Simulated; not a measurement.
# YCo2: parallel and opposed starts

A self-consistent run ends on one state, which hangs on the start. Several orders of YCo2 are therefore started and their energies compared.

Calculated with an electronic-structure code; LDA; plane-wave spin-polarised DFT, collinear, default PAW files, self-consistent single point.

This is a report of a sequence of runs, with most program output left out.

In doubt: warnings of the run leave room for a lower electronic state (step 3), so energies may not be the lowest and differences between runs may mislead.

## 1. Starting point

It takes space group Fd-3m (No. 227, cubic). The conventional cell has a = 7.215 Å, b = 7.215 Å, c = 7.215 Å, α = 90.00°, β = 90.00°, γ = 90.00°. Y has 12 Co at 2.99 Å and 4 Y at 3.12 Å nearest. Nearest to Co lie 6 Co at 2.55 Å and 6 Y at 2.99 Å. Farther neighbours are not listed.

## 2. Order 1, typed as ferro ++++

The first start has every moment pointing the same way.

Input file input.yaml:

```yaml
crystal:
  lattice:
    - [0.0, 3.6075, 3.6075]
    - [3.6075, 0.0, 3.6075]
    - [3.6075, 3.6075, 0.0]
  atoms:
    - { symbol: "Y", position: [0.0, 0.0, 0.0] }
    - { symbol: "Y", position: [0.25, 0.25, 0.25] }
    - { symbol: Co, position: [0.625, 0.625, 0.625], spin: 2.0 }
    - { symbol: Co, position: [0.125, 0.625, 0.625], spin: 2.0 }
    - { symbol: Co, position: [0.625, 0.625, 0.125], spin: 2.0 }
    - { symbol: Co, position: [0.625, 0.125, 0.625], spin: 2.0 }
magnetization:
  spin_polarized: true
kpoints:
  mp_grid: { grid: [8, 8, 8] }
hamiltonian:
  xc: lda
scf:
  occupations: { method: fermi_dirac, width: 0.05 }
  lower_state_search: "off"
checkpoint:
  write: ground.run
  compress: false
  write_wavefunctions: false
  write_every: 100000
```

Launch:

```
$ dft run input.yaml --threads 4 --pin off --max-ram 8192MiB --backend cpu --events-out ev --progress --plain --runs-dir out
```

It took 9.1 s on 4 threads of Arm Neoverse V1, shared host; peak memory 0.58 GiB.

Site moment by atom:

```tsv
atom	site moment (μB)
Y1	-0.15
Y2	-0.15
Co3	1.07
Co4	1.07
Co5	1.07
Co6	1.07
```

The run ends ferromagnetic, with moments up to 1.07 μB.

## 3. Run 2 (antiferro ++−−)

Opposed moments come next; the k mesh has the same density, so that energies compare.

input.yaml: that of step 2 with these lines changed.

```diff
@@ -10,4 +10,4 @@
     - { symbol: Co, position: [0.125, 0.625, 0.625], spin: 2.0 }
-    - { symbol: Co, position: [0.625, 0.625, 0.125], spin: 2.0 }
-    - { symbol: Co, position: [0.625, 0.125, 0.625], spin: 2.0 }
+    - { symbol: Co, position: [0.625, 0.625, 0.125], spin: -2.0 }
+    - { symbol: Co, position: [0.625, 0.125, 0.625], spin: -2.0 }
 magnetization:
```

Run time: 51 s. Hardware: 4 threads; peak memory 0.93 GiB; 3.3 min of CPU time.

The site moment vanishes on all atoms.

The run ends non-magnetic by the rule used here (no moment over 0.15 μB; the largest is 0.000), 13.3 meV an atom above the first run in free energy.

## 4. Order 3, typed as antiferro q=(0,0,1/2) +−+−+−−+

Wavevectors q are in fractions of the reciprocal vectors of the first cell as typed.

The cell is doubled to 12 atoms to hold this order.

input.yaml, the sections that differ from step 3:

```yaml
crystal:
  lattice:
    - [0.0, 3.6075, 3.6075]
    - [3.6075, 0.0, 3.6075]
    - [7.215, 7.215, 0.0]
  atoms:
    - { symbol: "Y", position: [0.0, 0.0, 0.0] }
    - { symbol: "Y", position: [0.0, 0.0, 0.5] }
    - { symbol: "Y", position: [0.25, 0.25, 0.125] }
    - { symbol: "Y", position: [0.25, 0.25, 0.625] }
    - { symbol: Co, position: [0.625, 0.625, 0.3125], spin: 2.0 }
    - { symbol: Co, position: [0.625, 0.625, 0.8125], spin: -2.0 }
    - { symbol: Co, position: [0.125, 0.625, 0.3125], spin: 2.0 }
    - { symbol: Co, position: [0.125, 0.625, 0.8125], spin: -2.0 }
    - { symbol: Co, position: [0.625, 0.625, 0.0625], spin: 2.0 }
    - { symbol: Co, position: [0.625, 0.625, 0.5625], spin: -2.0 }
    - { symbol: Co, position: [0.625, 0.125, 0.3125], spin: -2.0 }
    - { symbol: Co, position: [0.625, 0.125, 0.8125], spin: 2.0 }
kpoints:
  mp_grid: { grid: [8, 8, 4] }
# magnetization, hamiltonian, scf, checkpoint: as in step 3
```

The job ended after 2.6 min (4 threads; peak memory 2 GiB).

Site moment by atom:

```tsv
atom	site moment (μB)
Y1	0.030
Y2	-0.030
Y3	-0.030
Y4	0.030
Co5	0.826
Co6	-0.826
Co7	0.826
Co8	-0.826
Co9	0.000
Co10	0.000
Co11	0.826
Co12	-0.826
```

The run ends antiferromagnetic, with moments up to 0.826 μB; some typed moments turned over, 8.47 meV an atom above the first run in free energy.

## 5. Run 4 (antiferro q=(0,1/2,1/2) +−−++−−+)

A self-consistent run from these starting moments shows which magnetic state they lead to.

The cell is doubled to 12 atoms to hold this order.

This run holds the same structure in another cell (b 5.102 → 10.204 Å, c 10.204 → 8.837 Å, α 60.0 → 30.0°, β 60.0 → 54.7°).

input.yaml, the sections that differ from step 4:

```yaml
crystal:
  lattice:
    - [0.0, 3.6075, 3.6075]
    - [7.215, 0.0, 7.215]
    - [7.215, 3.6075, 3.6075]
  atoms:
    - { symbol: "Y", position: [0.0, 0.0, 0.0] }
    - { symbol: "Y", position: [0.0, 0.5, 0.0] }
    - { symbol: "Y", position: [0.25, 0.0, 0.25] }
    - { symbol: "Y", position: [0.25, 0.5, 0.25] }
    - { symbol: Co, position: [0.625, 0.0, 0.625], spin: 2.0 }
    - { symbol: Co, position: [0.625, 0.5, 0.625], spin: -2.0 }
    - { symbol: Co, position: [0.125, 0.0, 0.625], spin: -2.0 }
    - { symbol: Co, position: [0.125, 0.5, 0.625], spin: 2.0 }
    - { symbol: Co, position: [0.625, 0.25, 0.125], spin: 2.0 }
    - { symbol: Co, position: [0.625, 0.75, 0.125], spin: -2.0 }
    - { symbol: Co, position: [0.625, 0.75, 0.625], spin: -2.0 }
    - { symbol: Co, position: [0.625, 0.25, 0.625], spin: 2.0 }
kpoints:
  mp_grid: { grid: [8, 4, 8] }
# magnetization, hamiltonian, scf, checkpoint: as in step 4
```

The job ended after 60 s (4 threads; peak memory 1.3 GiB; 3.9 min of CPU time).

The run ends non-magnetic by the rule used here (no moment over 0.15 μB; the largest is 0.000), 13.3 meV an atom above the first run in free energy.

## 6. The states side by side

Lowest of the starts tried; no proof of the ground state; «order kept» is no where a typed moment turned over or fell under 0.15 μB. Ranking, by row:

```tsv
typed order	final state	order kept	energy over the lowest (meV an atom)	energy (meV a magnetic atom)	largest moment (μB)	net moment (μB a cell)	atoms
ferro ++++	ferromagnetic	yes	0	0	1.069	3.591	6
antiferro q=(0,0,1/2) +-+-+--+	antiferromagnetic	no	8.465	12.7	0.826	0	12
antiferro ++--	non-magnetic	no	13.26	19.89	0	0	6
antiferro q=(0,1/2,1/2) +--++--+	non-magnetic	no	13.26	19.89	0	0	12
```

## 7. Results

| Quantity | Value |
| --- | --- |
| lowest state found | ferromagnetic (typed ferro ++++) |
| largest site moment in that state | 1.07 μB |
| net moment a cell in that state | 3.59 μB |
| next state | antiferromagnetic, 12.7 meV a magnetic atom higher |

**Reading.** Of the runs that finished, the ferromagnetic state from the start «ferro ++++» lies lowest, with moments up to 1.07 μB, 13 meV a magnetic atom below the next, an antiferromagnetic state. 3 of 4 starts lost or turned typed moments, so their energies belong to the state reached, not the one typed.

**Limits.** Only free energies at a smearing of 0.05 eV are compared; with states at the Fermi level the differences shift at zero width. Only 3 distinct end states were reached, which is no proof of the ground state: further patterns and wavevectors are not in the ranking. The cell is a database entry; whether it is the phase that this substance takes at low temperature was not checked, so the results belong to this structure alone. The program's own search for lower states was off in the run that this rests on.

[Logs and program files are shortened in this print: banners, set-up blocks, solver, clock and traceback lines can be left out without a mark of their own.]

[Logs are printed without paths, hosts, clocks, repeated set-up lines and the standing remarks that a program may print on its own settings, such as how far it seeks lower states.]

[Hosts, paths, dates, database ids (printed as entryN), source tags and the programs' standing remarks are cut or masked in the printed files.]

[Where a cell is said to come from a database of computed structures, the database is the Materials Project.]
